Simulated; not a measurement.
## Charge state −1 of V_Zn in ZnSe (F-43m)

Aim: the structure, spin and electronic states of V_Zn in ZnSe (F-43m) with charge −1. The model is a cell of 54 host atoms with 1 Zn taken out.

Main program and level: unnamed code; plane-wave PAW DFT, r2SCAN and PBEsol; relaxation and single points of a defect supercell at fixed charge in a uniform background.

## Step 1: The starting structure

The cell holds 53 atoms: 26 Zn and 27 Se. Its edges and angles: a = 12.017 Å, b = 12.017 Å, c = 12.017 Å, α = 60.0°, β = 60.0°, γ = 60.0°. It derives from ZnSe (space group F-43m). Nearest the centre at fractional (0.333, 0.667, 0.667): Se30 at 2.45 Å, Se34 at 2.45 Å, Se35 at 2.45 Å, Se18 at 2.45 Å, Zn50 at 4.01 Å, Zn46 at 4.01 Å, Zn52 at 4.01 Å, Zn29 at 4.01 Å. The cell carries charge −1.

The host's dielectric constants go in as inputs: 7.48 for the electrons alone, 10.54 with the ions, computed on the host (DFPT, PBEsol, on the r2SCAN cell), and a cell off the functional's own equilibrium shifts the ionic part.

The cell's shortest repeat is 12.0 Å.

The total moment is held at 1 μB.

## Step 2: Relaxation, r2SCAN

Each atom starts 0.05 Å or so off its site in a random direction: a symmetric start keeps its symmetry, and would miss off-centre moves and Jahn–Teller distortions. Forces are taken at one point at (¼, ¼, ¼). The cell holds 1 electron more than the neutral one, with a uniform background that keeps it neutral on the whole. The electron count is odd, so at least one spin is unpaired; this run locks the moment at 1 μB.

qm1_M1.relax/input.yaml reads:

```yaml
crystal:
  lattice:
    - [0.0, 8.4973275, 8.4973275]
    - [8.4973275, 0.0, 8.4973275]
    - [8.4973275, 8.4973275, 0.0]
  atoms:
    - { symbol: Zn, position: [0.0, 0.0, 0.0] }
    - { symbol: Se, position: [0.08333333, 0.08333333, 0.08333333] }
    - { symbol: Zn, position: [0.0, 0.0, 0.33333333] }
    - { symbol: Se, position: [0.08333333, 0.08333333, 0.41666667] }
    - { symbol: Zn, position: [0.0, 0.0, 0.66666667] }
    - { symbol: Se, position: [0.08333333, 0.08333333, 0.75] }
    - { symbol: Zn, position: [0.0, 0.33333333, 0.0] }
    - { symbol: Se, position: [0.08333333, 0.41666667, 0.08333333] }
    - { symbol: Zn, position: [0.0, 0.33333333, 0.33333333] }
    - { symbol: Se, position: [0.08333333, 0.41666667, 0.41666667] }
    - { symbol: Zn, position: [0.0, 0.33333333, 0.66666667] }
    - { symbol: Se, position: [0.08333333, 0.41666667, 0.75] }
    - { symbol: Zn, position: [0.0, 0.66666667, 0.0] }
    - { symbol: Se, position: [0.08333333, 0.75, 0.08333333] }
    - { symbol: Zn, position: [0.0, 0.66666667, 0.33333333] }
    - { symbol: Se, position: [0.08333333, 0.75, 0.41666667] }
    - { symbol: Zn, position: [0.0, 0.66666667, 0.66666667] }
    - { symbol: Se, position: [0.08333333, 0.75, 0.75] }
    - { symbol: Zn, position: [0.33333333, 0.0, 0.0] }
    - { symbol: Se, position: [0.41666667, 0.08333333, 0.08333333] }
    - { symbol: Zn, position: [0.33333333, 0.0, 0.33333333] }
    - { symbol: Se, position: [0.41666667, 0.08333333, 0.41666667] }
    - { symbol: Zn, position: [0.33333333, 0.0, 0.66666667] }
    - { symbol: Se, position: [0.41666667, 0.08333333, 0.75] }
    - { symbol: Zn, position: [0.33333333, 0.33333333, 0.0] }
    - { symbol: Se, position: [0.41666667, 0.41666667, 0.08333333] }
    - { symbol: Zn, position: [0.33333333, 0.33333333, 0.33333333] }
    - { symbol: Se, position: [0.41666667, 0.41666667, 0.41666667] }
    - { symbol: Zn, position: [0.33333333, 0.33333333, 0.66666667] }
    - { symbol: Se, position: [0.41666667, 0.41666667, 0.75] }
    - { symbol: Zn, position: [0.33333333, 0.66666667, 0.0] }
    - { symbol: Se, position: [0.41666667, 0.75, 0.08333333] }
    - { symbol: Zn, position: [0.33333333, 0.66666667, 0.33333333] }
    - { symbol: Se, position: [0.41666667, 0.75, 0.41666667] }
    - { symbol: Se, position: [0.41666667, 0.75, 0.75] }
    - { symbol: Zn, position: [0.66666667, 0.0, 0.0] }
    - { symbol: Se, position: [0.75, 0.08333333, 0.08333333] }
    - { symbol: Zn, position: [0.66666667, 0.0, 0.33333333] }
    - { symbol: Se, position: [0.75, 0.08333333, 0.41666667] }
    - { symbol: Zn, position: [0.66666667, 0.0, 0.66666667] }
    - { symbol: Se, position: [0.75, 0.08333333, 0.75] }
    - { symbol: Zn, position: [0.66666667, 0.33333333, 0.0] }
    - { symbol: Se, position: [0.75, 0.41666667, 0.08333333] }
    - { symbol: Zn, position: [0.66666667, 0.33333333, 0.33333333] }
    - { symbol: Se, position: [0.75, 0.41666667, 0.41666667] }
    - { symbol: Zn, position: [0.66666667, 0.33333333, 0.66666667] }
    - { symbol: Se, position: [0.75, 0.41666667, 0.75] }
    - { symbol: Zn, position: [0.66666667, 0.66666667, 0.0] }
    - { symbol: Se, position: [0.75, 0.75, 0.08333333] }
    - { symbol: Zn, position: [0.66666667, 0.66666667, 0.33333333] }
    - { symbol: Se, position: [0.75, 0.75, 0.41666667] }
    - { symbol: Zn, position: [0.66666667, 0.66666667, 0.66666667] }
    - { symbol: Se, position: [0.75, 0.75, 0.75] }
  host:
    repeats: [3, 3, 3]
    atoms:
      - { symbol: Zn, position: [0.0, 0.0, 0.0] }
      - { symbol: Se, position: [0.25, 0.25, 0.25] }
total_charge: -1
basis:
  ecutwfc: 500
  xc_grid: 2
hamiltonian:
  xc: r2scan
  pseudopotentials: { kind: paw, paw: { folder: soft_1 } }
kpoints:
  mp_grid: { grid: [1, 1, 1], shift: [0.25, 0.25, 0.25] }
magnetization:
  spin_polarized: true
  initial_magnetization: 1
  spin_locking: { lock_magnetization: hard }
scf:
  occupations: { method: fixed }
  max_iter: 100
output:
  forces: true
  charged_corrections:
    epsilon: 7.48
    static_epsilon: 10.54
    defect_position: [0.333333, 0.666667, 0.666667]
relax:
  f_tol: 0.02
  max_steps: 80
  random_displacement: { amplitude: 0.05, seed: 4558 }
checkpoint:
  write: "../qm1_M1.relax.run"
  compress: false
  write_wavefunctions: true
  write_every: 100000
```

On the command line:

```sh
> dft run input.yaml --threads 6 --pin off --max-ram 37683MiB --backend cuda --events-out ev --progress --plain --runs-dir out
```

Numbers of over 12 decimals in the logs are rounded to 6 here.

Log:

```text
[... repeated set-up lines and file paths are left out, and long positions are rounded to six places ...]
Warning: This run holds its total moment fixed (magnetization.spin_locking.lock_magnetization: hard) and mixes its density by anderson or broyden (scf.mixing.algorithm, typed or taken by auto). [...]
Engine: dft, x86_64-unknown-linux-gnu
Pseudopotentials: kind: paw
Pseudopotential: Zn, paw, valence charge 12, recommended cutoff 500 eV (meta_gga), soft_1/Zn.paw
Pseudopotential: Se, paw, valence charge 16, recommended cutoff 500 eV (meta_gga), soft_1/Se.paw
Functional definition: r2SCAN
  parameter k0 = 0.174
  parameter k1 = 0.065
  parameter a1 = 4.9479
  exchange = r2scan_x(k0 = k0, k1 = k1, a1 = a1)
  correlation = r2scan_c
device memory: the entry about to start is reckoned to put 10.1 GiB on a device that reports 70.4 GiB free
GPU FFT provider: cuFFT
GPU libraries: cuBLAS 13.8.2, cuFFT 12.4.0, cuSOLVER 12.3.4
Crystal: 53 atoms, lattice volume = 1227.092 Å³
Basis set: ecut = 500 eV, 30923 PW (Γ), exchange–correlation on 180×180×180 points (8 copies of the dense FFT grid, shifted against one another)
Bands: 448, of which v1, the nominal top of the filled ones, is band 373 counted from 1 (372 counted from 0)
Symmetry: 1 space group operations
k-points: 1
Non-local potential: Zn, projectors of the file, l = 0: 2, l = 1: 2, l = 2: 3, l = 3: 1
Non-local potential: Se, projectors of the file, l = 0: 2, l = 1: 2, l = 2: 3, l = 3: 1
PAW form: soft (Blöchl's): semilocal exchange-correlation on the pseudo side does not see the compensation charge
PAW frozen core: Zn, regenerated for the run's functional (the file was generated under x = pbe(κ = 0.804, μ = 0.219515), c = pbe(β = 0.066725))
PAW frozen core: Se, regenerated for the run's functional (the file was generated under x = pbe(κ = 0.804, μ = 0.219515), c = pbe(β = 0.066725))
PAW one-centre angular grid: Zn, 590 points (default); XC on 160 Gauss nodes
PAW one-centre angular grid: Se, 590 points (default); XC on 160 Gauss nodes
Initial density: superposition of atomic densities (chi_scale 0.1, normalization cell, long waves kept (reshape's long-wave potential 0.18 eV rms))
Starting moments: Σ|m| = 1 μB on 53 of 53 sites
Initial wavefunctions: pseudopotential atomic-orbital guess
GPU buffer pool allocated for 729000 grid points (all kernels)
GPU transforms: local potential and band sums: pruned to the plane-wave sphere, on 90×90×90
Functional: x = r2scan, c = r2scan; τ floored in thin density (d = 2e-4 eV/Å³)
SCF iter   1: F=—  HF=-234417.327969 eV  |F-HF|=—  |Δ(HF+E_count)|=         —  Δρ=3.48e-2 (↑3.36e-2 ↓3.48e-2)  dr2=3.24e1  dr2_τ=4.27e-2  dr2_m=7.81e-2  M=1.000 μB ∫|m|=1.026 μB  β_m=1.20  ethr=3.10e-3  ⟨swp⟩=4.0  Hψ=2996  notcnv=0  defer=134
[...]
SCF iter   5: F=—  HF=-234409.799398 eV  |F-HF|=—  |Δ(HF+E_count)|=   4.57e-2  Δρ=4.72e-3 (↑2.74e-3 ↓4.72e-3)  dr2=1.12e0  dr2_τ=1.74e-3  dr2_m=3.21e-2  M=1.000 μB ∫|m|=1.179 μB  β_m=1.20  ethr=1.56e-4  ⟨swp⟩=2.0  Hψ=1185  notcnv=0  defer=147  κ⁻¹=1.1e-3(r=4)
SCF iter   6: F=—  HF=-234409.766001 eV  |F-HF|=—  |Δ(HF+E_count)|=   3.34e-2  Δρ=3.18e-3 (↑2.21e-3 ↓3.18e-3)  dr2=4.42e-1  dr2_τ=6.99e-4  dr2_m=1.23e-2  M=1.000 μB ∫|m|=1.156 μB  β_m=1.20  ethr=1.50e-4  ⟨swp⟩=2.0  Hψ=1190  notcnv=0  defer=147  κ⁻¹=4.5e-4(r=5)
SCF iter   7: F=—  HF=-234409.826647 eV  |F-HF|=—  |Δ(HF+E_count)|=   6.06e-2  Δρ=2.30e-3 (↑1.38e-3 ↓2.30e-3)  dr2=2.80e-1  dr2_τ=5.35e-4  dr2_m=8.23e-3  M=1.000 μB ∫|m|=1.165 μB  β_m=1.20  ethr=5.93e-5  ⟨swp⟩=2.5  Hψ=1222  notcnv=0  defer=147  κ⁻¹=4.0e-4(r=6)
SCF iter   8: F=—  HF=-234409.897199 eV  |F-HF|=—  |Δ(HF+E_count)|=   7.06e-2  Δρ=5.34e-3 (↑1.07e-3 ↓5.34e-3)  dr2=1.11e0  dr2_τ=3.40e-3  dr2_m=8.01e-2  M=1.000 μB ∫|m|=1.214 μB  β_m=1.20  ethr=3.75e-5  ⟨swp⟩=3.0  Hψ=1360  notcnv=0  defer=147  κ⁻¹=3.4e-4(r=7)
SCF iter   9: F=—  HF=-234409.901395 eV  |F-HF|=—  |Δ(HF+E_count)|=   4.20e-3  Δρ=5.04e-3 (↑5.83e-4 ↓5.04e-3)  dr2=9.73e-1  dr2_τ=2.90e-3  dr2_m=7.29e-2  M=1.000 μB ∫|m|=1.203 μB  β_m=1.20  ethr=3.75e-5  ⟨swp⟩=3.0  Hψ=1367  notcnv=0  defer=147  κ⁻¹=3.4e-4(r=8)
[...]
SCF iter  94: F=—  HF=-234409.838658 eV  |F-HF|=—  |Δ(HF+E_count)|=   7.51e-5  Δρ=1.09e-3 (↑3.58e-6 ↓1.09e-3)  dr2=4.71e-2  dr2_τ=1.23e-4  dr2_m=3.32e-3  M=1.000 μB ∫|m|=1.158 μB  β_m=1.20  ethr=5.38e-7  ⟨swp⟩=1.0  Hψ=757  notcnv=0  defer=139  κ⁻¹=1.4e-8(r=8)
SCF iter  95: F=—  HF=-234409.838591 eV  |F-HF|=—  |Δ(HF+E_count)|=   6.64e-5  Δρ=8.34e-4 (↑1.75e-6 ↓8.34e-4)  dr2=2.77e-2  dr2_τ=7.25e-5  dr2_m=1.95e-3  M=1.000 μB ∫|m|=1.152 μB  β_m=1.20  ethr=5.38e-7  ⟨swp⟩=1.0  Hψ=757  notcnv=0  defer=139  κ⁻¹=1.5e-8(r=8)
SCF iter  96: F=—  HF=-234409.838565 eV  |F-HF|=—  |Δ(HF+E_count)|=   2.62e-5  Δρ=4.91e-4 (↑1.14e-6 ↓4.91e-4)  dr2=9.04e-3  dr2_τ=2.40e-5  dr2_m=6.78e-4  M=1.000 μB ∫|m|=1.144 μB  β_m=1.20  ethr=5.38e-7  ⟨swp⟩=1.0  Hψ=757  notcnv=0  defer=139  κ⁻¹=5.3e-9(r=8)
SCF iter  97: F=—  HF=-234409.838571 eV  |F-HF|=—  |Δ(HF+E_count)|=   5.73e-6  Δρ=5.50e-4 (↑1.11e-6 ↓5.50e-4)  dr2=1.14e-2  dr2_τ=3.02e-5  dr2_m=8.52e-4  M=1.000 μB ∫|m|=1.145 μB  β_m=1.20  ethr=5.38e-7  ⟨swp⟩=1.0  Hψ=757  notcnv=0  defer=139  κ⁻¹=6.2e-9(r=8)
SCF iter  98: F=—  HF=-234409.838562 eV  |F-HF|=—  |Δ(HF+E_count)|=   9.30e-6  Δρ=8.68e-5 (↑9.49e-7 ↓8.68e-5)  dr2=2.87e-4  dr2_τ=7.58e-7  dr2_m=2.12e-5  M=1.000 μB ∫|m|=1.141 μB  β_m=1.20  ethr=5.38e-7  ⟨swp⟩=1.0  Hψ=1661  notcnv=0  κ⁻¹=5.0e-9(r=8)
SCF iter  99: F=—  HF=-234409.838566 eV  |F-HF|=—  |Δ(HF+E_count)|=   4.88e-6  Δρ=3.70e-4 (↑1.03e-6 ↓3.70e-4)  dr2=5.39e-3  dr2_τ=1.41e-5  dr2_m=3.84e-4  M=1.000 μB ∫|m|=1.144 μB  β_m=1.20  ethr=3.86e-8  ⟨swp⟩=1.0  Hψ=1661  notcnv=0  κ⁻¹=4.2e-9(r=8)
SCF iter 100: F=—  HF=-234409.838568 eV  |F-HF|=—  |Δ(HF+E_count)|=   1.57e-6  Δρ=4.42e-4 (↑1.12e-6 ↓4.42e-4)  dr2=7.78e-3  dr2_τ=2.04e-5  dr2_m=5.49e-4  M=1.000 μB ∫|m|=1.145 μB  β_m=1.20  ethr=3.86e-8  ⟨swp⟩=1.0  Hψ=1661  notcnv=0  κ⁻¹=6.7e-9(r=8)
Error: did not converge after 100 iterations: dr2 = 7.78e-3 (threshold 1.00e-5), under the density mixer `broyden`, which `scf.mixing.algorithm: auto` chose by the deck's other keys (type `scf.mixing.algorithm: broyden` to keep it); [...]
```

Wall time 16 s (1 × NVIDIA H100 80GB HBM3 with 6 threads of AMD EPYC 7R13 (Zen 3), shared host); peak memory 1.4 GiB.

In the SCF lines HF is the Harris–Foulkes energy and dr2 the Hartree energy of the density residual, in eV; the loop may stop once dr2 is under the threshold and the program's other checks hold. Hψ counts applications of the Hamiltonian.

Residual by cycle:

cycle, log10 residual and a bar from the least value:
```
        1        1.5 ##############################
       10       -0.2 ################
       19       -0.3 ###############
       28       -1.2 ########
       37       -0.4 ##############
       46       -1.2 ########
       55       -1.2 #######
       64       -1.0 #########
       73       -1.2 #######
       82       -0.3 ###############
       91       -0.4 ##############
      100       -2.1
```

No converged result was reached; the numbers in the log don't describe the system.

After 100 cycles the residual stands at 0.0078, against 0.32 at cycle 51 and a least value of 2.9e-4. The cap of 100 cycles in the input ended the loop.

The program's message: “Error: did not converge after 100 iterations: dr2 = 7.78e-3 (threshold 1.00e-5), under the density mixer `broyden`, which `scf.mixing.algorithm: auto` chose by the deck's other keys (type `scf.mixing. …”

[end of part 1 of 3]

[Logs are printed without paths, hosts, clocks, repeated set-up lines and the standing remarks that a program may print on its own settings, such as how far it seeks lower states.]

[Hosts, paths, dates, database ids (printed as entryN), source tags and the programs' standing remarks are cut or masked in the printed files.]

[A defect's name tells the site on which it was built; relaxed atoms can leave that site.]

[For some hosts the program warned that the k-mesh of the response run may be too coarse for force constants and the static dielectric constant; such warnings are not shown here.]
